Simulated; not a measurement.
# Dielectric function and optical constants of Mg3Te2 (model structure)

What colour and refractive index does Mg3Te2 (model structure) have at this level of theory? The cell was made here by substitution or stacking, whether or not such a phase is known. It was built so: All Ni replaced by Mg and Se replaced by Te in the R32 structure of Ni3Se2.

Program: an electronic-structure code. Level of theory: DFT, PBE, plane-wave PAW, default files, scalar-relativistic, independent-particle optical response without local fields. Results are calculated unless marked as measured.

Most raw output is cut from this account.

## Step 1: Set-up

The structure is trigonal, space group R32 (No. 155). The conventional cell has a = 6.802 Å, b = 6.802 Å, c = 8.189 Å, α = 90.00°, β = 90.00°, γ = 120.00°. Te has 6 Mg at 2.66 to 2.69 Å nearest. Nearest to Mg lie 4 Te at 2.66 to 2.69 Å and 4 Mg at 2.90 to 2.95 Å. All Ni replaced by Mg and Se replaced by Te in the R32 structure of Ni3Se2. Farther neighbours and most contacts between anions are not listed.

## Step 2: Relaxation

The structure was built or cut out here, so it is relaxed before any spectrum is computed.

This step: DFT, PBE, plane-wave PAW, default files, scalar-relativistic, relaxation.

The input, input.yaml:

```yaml
crystal:
  lattice:
    - [3.40084506, 1.96347881, 2.72965726]
    - [-3.40084506, 1.96347881, 2.72965726]
    - [0.0, -3.92695762, 2.72965726]
  atoms:
    - { symbol: Te, position: [0.75, 0.75, 0.75] }
    - { symbol: Te, position: [0.25, 0.25, 0.25] }
    - { symbol: Mg, position: [0.25, 0.75, 0.5] }
    - { symbol: Mg, position: [0.75, 0.5, 0.25] }
    - { symbol: Mg, position: [0.5, 0.25, 0.75] }
kpoints:
  mp_grid: { grid: [5, 5, 5] }
scf:
  occupations: { method: fermi_dirac, width: 0.05 }
hamiltonian:
  xc: pbe
  pseudopotentials: { kind: paw }
output:
  forces: true
  stress: true
relax:
  f_tol: 0.02
  max_steps: 50
  cell: {}
```

Run with:

```sh
$ dft run input.yaml --threads 2 --pin off --max-ram 5120MiB --backend cpu --events-out ev --progress --plain --runs-dir out
```

It took 41 s on 2 threads of Arm Neoverse V2, shared host; peak memory 0.4 GiB; 80 s of CPU time.

The steps of the relaxation:

```
step  energy less that of the first step (eV)  largest force component (eV/Å)  pressure (GPa)  volume (Å³)
   1                                   0.0000                          1.7395           20.43       109.36
   2                                  -1.5256                          0.2731            8.49       125.42
   3                                  -2.0366                          0.0781            3.09       140.64
   4                                  -2.1587                          0.0354            0.52       152.04
   5                                  -2.1647                          0.0199           -0.01       154.76
   6                                  -2.1654                          0.0373            0.06       154.68
   7                                  -2.1659                          0.0096           -0.02       154.65
  8*                                  -2.1985                          0.0108            0.41       154.65
   9                                  -2.2094                          0.0017            0.17       156.80
  10                                  -2.2165                          0.0209            0.00       158.94
  11                                  -2.2167                          0.0008           -0.01       158.80
 12*                                  -2.2171                          0.0008           -0.01       158.80
```

Relaxation steps marked * repeat the geometry before them on a plane-wave basis chosen anew for their cell, so energy and pressure can jump there.

Forces are held to the 6 operations that the run works with; a distortion that breaks them can't arise in this run.

```
     cell as run  before  after   change
           a (Å)   4.782  5.433  +13.6 %
           b (Å)   4.782  5.433  +13.6 %
           c (Å)   4.782  5.433  +13.6 %
           α (°)   90.65  85.25   -6.0 %
           β (°)   90.65  85.25   -6.0 %
           γ (°)   90.65  85.25   -6.0 %
volume (Å³/atom)   21.87  31.76  +45.2 %
```

The atoms that moved most (Å, as changes of fractional coordinates times the final cell):

```
atom      dx      dy      dz  length
 Te1   0.000   0.000  -0.212   0.212
 Te2   0.000   0.000   0.212   0.212
 Mg5   0.055  -0.095   0.000   0.109
 Mg4   0.055   0.095   0.000   0.109
 Mg3  -0.109   0.000   0.000   0.109
```

The relaxed structure:

```xyz
5
Lattice="3.6793 2.1242 3.3865 -3.6793 2.1242 3.3865 0.0000 -4.2484 3.3865" Properties=species:S:1:pos:R:3 pbc="T T T"
Te    0.0000    0.0000    7.4076
Te    0.0000    0.0000    2.7519
Mg   -1.9490    0.0000    5.0797
Mg    0.9745    1.6878    5.0797
Mg    0.9745   -1.6878    5.0797
```

The relaxation ends with a largest force component of 8.5e-4 eV/Å and a pressure of -0.01 GPa.

## Step 3: Ground state and bands

First the ground state: is it a metal or has it a gap?

This step: DFT, PBE, plane-wave PAW, default files, scalar-relativistic, ground state.

The input, input.yaml:

```yaml
crystal:
  lattice:
    - [3.6792598077, 2.1242216404, 3.3864796229]
    - [-3.6792598077, 2.1242216404, 3.3864796229]
    - [0.0, -4.2484432808, 3.3864796229]
  atoms:
    - { symbol: Te, position: [0.7291301938, 0.7291301938, 0.7291301938] }
    - { symbol: Te, position: [0.2708698062, 0.2708698062, 0.2708698062] }
    - { symbol: Mg, position: [0.2351435831, 0.7648564169, 0.5] }
    - { symbol: Mg, position: [0.7648564169, 0.5, 0.2351435831] }
    - { symbol: Mg, position: [0.5, 0.2351435831, 0.7648564169] }
kpoints:
  mp_grid: { grid: [4, 4, 4] }
  band_path:
    path:
      - [[0.0, 0.0, 0.0], [0.5, 0.0, 0.0], [0.5, 0.42897462, -0.42897462]]
      - [[0.57102538, 0.5, 0.42897462], [0.5, 0.5, 0.5], [0.0, 0.0, 0.0], [0.46448731, 0.0, -0.46448731]]
      - [[0.53551269, 0.46448731, 0.0], [0.5, 0.5, 0.0], [0.53551269, 0.53551269, 0.42897462], [0.5, 0.5, 0.5]]
      - [[0.5, 0.0, 0.0], [0.57102538, 0.46448731, 0.46448731]]
    npoints: 7
scf:
  occupations: { method: fermi_dirac, width: 0.05 }
  n_extra_bands: 9
hamiltonian:
  xc: pbe
  pseudopotentials: { kind: paw }
output:
  forces: true
  stress: true
  populations: true
  write_bands: true
```

It took 13 s on 2 threads; peak memory 0.5 GiB.

Numbers from this step:

```
free energy         : -19732.8096 eV
Fermi energy        : 6.577 eV
electrons           : 62
symmetry operations : 6
pressure            : 0.2102 GPa
volume              : 158.8 Å³
gap on the path     : 0 eV
```

There are states at the Fermi level within the smearing, so the occupations stay smeared and the carriers get a Drude term. The cell is left with a pressure of 0.2 GPa and forces up to 0.03 eV/Å after its relaxation.

Electronic bands along the path, in eV, zero at the Fermi level; # counts the bands kept:

```
          point     #5     #6     #7     #8     #9    #10   #11   #12
              Γ  -3.04  -2.81  -2.81  -1.56  -0.99  -0.99  2.40  2.40
0.43 of the way  -3.67  -3.09  -3.00  -0.90  -0.51  -0.15  1.73  2.39
              L  -3.86  -3.49  -3.45  -0.50   0.66   0.80  1.32  2.33
0.57 of the way  -3.98  -3.08  -2.99   0.47   0.58   1.15  1.25  2.05
             B1  -4.15  -3.94  -3.64   1.61   2.09   2.20  2.32  2.60
      jump to B  -4.15  -3.94  -3.64   1.61   2.09   2.20  2.32  2.60
0.43 of the way  -4.12  -4.03  -3.78   1.72   2.26   2.42  2.46  2.68
              Z  -4.07  -4.07  -3.88   1.78   2.32   2.60  2.60  2.72
0.43 of the way  -3.77  -3.49  -3.31   0.37   0.61   1.08  1.31  1.82
              Γ  -3.04  -2.81  -2.81  -1.56  -0.99  -0.99  2.40  2.40
0.43 of the way  -4.04  -3.29  -2.87  -0.39  -0.22   0.17  1.53  2.35
              X  -3.72  -3.19  -2.93  -0.47  -0.47   1.21  1.77  2.86
      jump to Q  -3.72  -3.19  -2.93  -0.47  -0.47   1.21  1.77  2.86
0.43 of the way  -3.71  -3.17  -2.92  -0.50  -0.48   1.20  1.75  2.92
              F  -3.71  -3.16  -2.92  -0.51  -0.48   1.20  1.74  2.95
0.43 of the way  -3.96  -3.23  -3.12   0.02   0.30   1.48  1.82  3.06
             P1  -4.14  -3.98  -3.69   1.65   2.13   2.31  2.41  2.53
0.43 of the way  -4.11  -4.04  -3.80   1.74   2.28   2.45  2.51  2.67
              Z  -4.07  -4.07  -3.88   1.78   2.32   2.60  2.60  2.72
      jump to L  -3.86  -3.49  -3.45  -0.50   0.66   0.80  1.32  2.33
0.43 of the way  -3.70  -3.45  -3.18   0.30   0.46   0.69  1.33  2.38
              P  -4.14  -3.98  -3.69   1.65   2.13   2.31  2.41  2.53
```

## Step 4: Spectrum

The spectrum is a sum over vertical transitions between filled and empty bands at the fixed density, so many empty bands are needed.

This step: DFT, PBE, plane-wave PAW, default files, scalar-relativistic, independent-particle optical response without local fields.

input.yaml, the sections that differ from step 3:

```yaml
kpoints:
  mp_grid: { grid: [6, 6, 6] }
scf:
  occupations: { method: fermi_dirac, width: 0.1 }
output:
  optics:
    e_range: [0, 25]
    de: 0.05
    sigma: 0.1
    drude_damping: 0.1
    nscf_kmesh: { grid: [6, 6, 6] }
    bands: auto
# crystal, hamiltonian: as in step 3
```

The job ended after 5.7 min (2 threads; peak memory 1.5 GiB).

This step gave:

* main peak of the optical conductivity above 1 eV, first axis: 5.003 eV
* centre of weight of the strongest loss peak in the window: 13.04 eV
* Drude plasma energy, first axis: 4.092 eV
* bands summed: 156
* spectra valid up to: 39.57 eV
* program's estimate of the k-sum error in Im epsilon: 0.63 %
* electrons in the f-sum: 44.23

The Im ε has structure finer than the step of the table below, so its rows give means over 1 eV, whole bins alone (the curve runs from 0.3 to 25 eV). Peaks (eV: height): E ∥ x or y 1.2: 14.8, 3.6: 9.98, 4.3: 10.1; E ∥ z 1.2: 17.0, 3.6: 11.0.

The Im ε by photon energy; means over each step:

```
photon energy (eV)  E ∥ x or y   E ∥ z
                 1        15.7    16.7
                 2        5.64    6.06
                 3        5.03    4.58
                 4        8.57    9.33
                 5        8.19    8.13
                 6        4.15    4.40
                 7        2.99    2.40
                 8        1.81    1.18
                 9       0.949   0.793
                10       0.583   0.611
                11       0.458   0.510
                12       0.355   0.360
                13       0.316   0.356
                14       0.271   0.296
                15       0.224   0.227
                16       0.182   0.168
                17       0.151   0.135
                18       0.119   0.103
                19      0.0970  0.0891
                20      0.0816  0.0847
                21      0.0636  0.0689
                22      0.0504  0.0529
                23      0.0397  0.0425
                24      0.0388  0.0335
```

Re ε against photon energy:

```
photon energy (eV)  E ∥ x or y    E ∥ z
                 1       -7.54    -9.18
                 2       -1.67    -2.69
                 3        5.94     5.73
                 4        2.32    0.426
                 5       -1.58    -1.09
                 6       -2.66    -4.06
                 7       -2.24    -2.31
                 8       -1.95    -1.71
                 9       -1.28    -1.14
                10      -0.704   -0.542
                11      -0.364   -0.311
                12     -0.0859  -0.0410
                13      0.0659   0.0931
                14       0.188    0.173
                15       0.284    0.257
                16       0.374    0.362
                17       0.451    0.445
                18       0.508    0.513
                19       0.568    0.578
                20       0.613    0.623
                21       0.661    0.662
                22       0.699    0.700
                23       0.738    0.734
                24       0.768    0.762
                25       0.793    0.794
```

Values under 1 per cm are given as 1. Table of absorption coefficient by photon energy:

```
photon energy (eV)  E ∥ x or y (1/cm)  E ∥ z (1/cm)
                 1              3.4e5         3.7e5
                 2              3.8e5         4.2e5
                 3              2.6e5         1.7e5
                 4              6.2e5         8.1e5
                 5              1.2e6         1.1e6
                 6              1.1e6         1.3e6
                 7              1.2e6         1.2e6
                 8              1.2e6         1.1e6
                 9              1.1e6         1.0e6
                10              9.1e5         8.4e5
                11              7.7e5         7.5e5
                12              5.8e5         5.4e5
                13              4.7e5         4.7e5
                14              3.7e5         4.1e5
                15              3.0e5         3.2e5
                16              2.4e5         2.2e5
                17              1.9e5         1.7e5
                18              1.5e5         1.3e5
                19              1.2e5         1.1e5
                20              1.0e5         1.1e5
                21              82646         90555
                22              68148         70715
                23              52866         55062
                24              53103         45738
                25              46793         36810
```

Table of refractive index n and extinction k by photon energy:

```
photon energy (eV)  n, E ∥ x or y  k, E ∥ x or y  n, E ∥ z  k, E ∥ z
                 1           1.90           3.34      2.00      3.63
                 2           1.34           1.86      1.27      2.07
                 3           2.58          0.845      2.46     0.575
                 4           2.16           1.53      2.10      1.99
                 5           1.93           2.31      1.91      2.18
                 6          0.935           1.88     0.886      2.20
                 7          0.873           1.73     0.724      1.68
                 8          0.614           1.53     0.376      1.36
                 9          0.390           1.20     0.349      1.12
                10          0.329          0.901     0.385     0.831
                11          0.328          0.687     0.378     0.673
                12          0.371          0.473     0.392     0.441
                13          0.437          0.354     0.468     0.355
                14          0.506          0.262     0.506     0.288
                15          0.569          0.200     0.548     0.209
                16          0.629          0.148     0.617     0.138
                17          0.681          0.111     0.674    0.0975
                18          0.718         0.0845     0.720    0.0705
                19          0.756         0.0629     0.762    0.0571
                20          0.785         0.0509     0.791    0.0534
                21          0.814         0.0388     0.815    0.0425
                22          0.837         0.0306     0.837    0.0317
                23          0.859         0.0227     0.857    0.0236
                24          0.877         0.0218     0.873    0.0188
                25          0.890         0.0185     0.891    0.0145
```

The reflectivity at normal incidence has structure finer than the step of the table below, so its rows give means over 1 eV, whole bins alone (the curve runs from 0.3 to 25 eV). Peaks (eV: height): E ∥ x or y 3.7: 38.1, 5.8: 51.9, 9.6: 56.2; E ∥ z 6.0: 57.9, 7.7: 61.0, 9.2: 56.9.

Reflectivity at normal incidence against photon energy; means over each step:

```
photon energy (eV)  E ∥ x or y (%)  E ∥ z (%)
                 1            67.5       70.8
                 2            39.7       46.6
                 3            23.7       23.3
                 4            35.1       38.5
                 5            44.4       43.2
                 6            46.9       55.7
                 7            45.8       52.5
                 8            50.6       56.6
                 9            54.1       53.8
                10            49.7       41.9
                11            41.1       36.3
                12            30.2       27.6
                13            19.8       17.7
                14            13.2       13.7
                15            8.88       9.92
                16            5.97       6.34
                17            4.08       4.15
                18            2.95       2.84
                19            2.04       1.90
                20            1.53       1.42
                21            1.12       1.12
                22           0.828      0.822
                23           0.593      0.621
                24           0.443      0.469
```

At chosen wavelengths:

```
wavelength (nm)  n xy   k xy  R (%) xy  1/α xy   n z    k z  R (%) z   1/α z
           1550  1.57  4.506      76.7   27 nm  1.55  4.797     79.0   26 nm
            633  1.33  1.938      42.1   26 nm  1.25  2.147     48.3   23 nm
            532  1.45  1.271      23.9   33 nm  1.44  1.552     31.2   27 nm
            450  2.04  0.676      15.9   53 nm  1.65  0.600     10.6   60 nm
            405  2.66  0.938      25.5   34 nm  2.63  0.655     22.7   49 nm
            308  2.20  1.501      29.6   16 nm  2.09  1.950     37.4   13 nm
            248  1.94  2.306      44.4  8.6 nm  1.91  2.181     42.2  9.0 nm
```

In reflection the computed colour is orange: x = 0.393, y = 0.384, luminous reflectivity 31 %.

## Step 5: Outcome

```json
{
  "gap on the path": "0 eV",
  "main peak of the optical conductivity above 1 eV, first axis": "5.00 eV",
  "Drude plasma energy, first axis": "4.09 eV",
  "centre of weight of the strongest loss peak in the window, first axis": "13.0 eV"
}
```

At this level (PBE, independent particles) Mg3Te2 is a metal with a Drude plasma energy of 4.1 eV along x, 4.1 eV along y and 4.5 eV along z; it reflects 28 % at 550 nm for E ∥ x. The cell grew by 45.2 % in volume. Along x the bare Drude plasma energy is 4.1 eV; Re ε first rises through zero at 2.26 eV, far lower, because interband transitions screen the carriers. Im ε is 3.9 there, so the loss peak at that energy is weak. The strongest loss structure up to 25 eV has its centre of weight at 13.0 eV; a free-electron gas of the 44.2 electrons in the f-sum would put its plasmon at 19.6 eV. In reflection the computed colour is orange: x = 0.393, y = 0.384, luminous reflectivity 31 %. In the base run ε includes the program's bounded estimate of what the bands above those summed add. The carriers' damping of 0.1 eV is typed, not computed; at 0.8 eV the carriers give 23 % of Im ε along the first axis; the rest comes from the sum over bands, which at low energy also holds close bands and the noise of the mesh. Spin-orbit coupling is left out although heavy atoms are present. The cell grew by 45 % in the relaxation, which can come from the guessed start or, where layers or molecules are weakly bound, from the missing dispersion term; a larger cell lowers ε. The Fermi-Dirac width of 0.1 eV acts as an electron temperature of 1200 K in the carriers' term.

[Logs are printed without paths, hosts, clocks, repeated set-up lines and the standing remarks that a program may print on its own settings, such as how far it seeks lower states.]

[Hosts, paths, dates, database ids (printed as entryN), source tags and the programs' standing remarks are cut or masked in the printed files.]
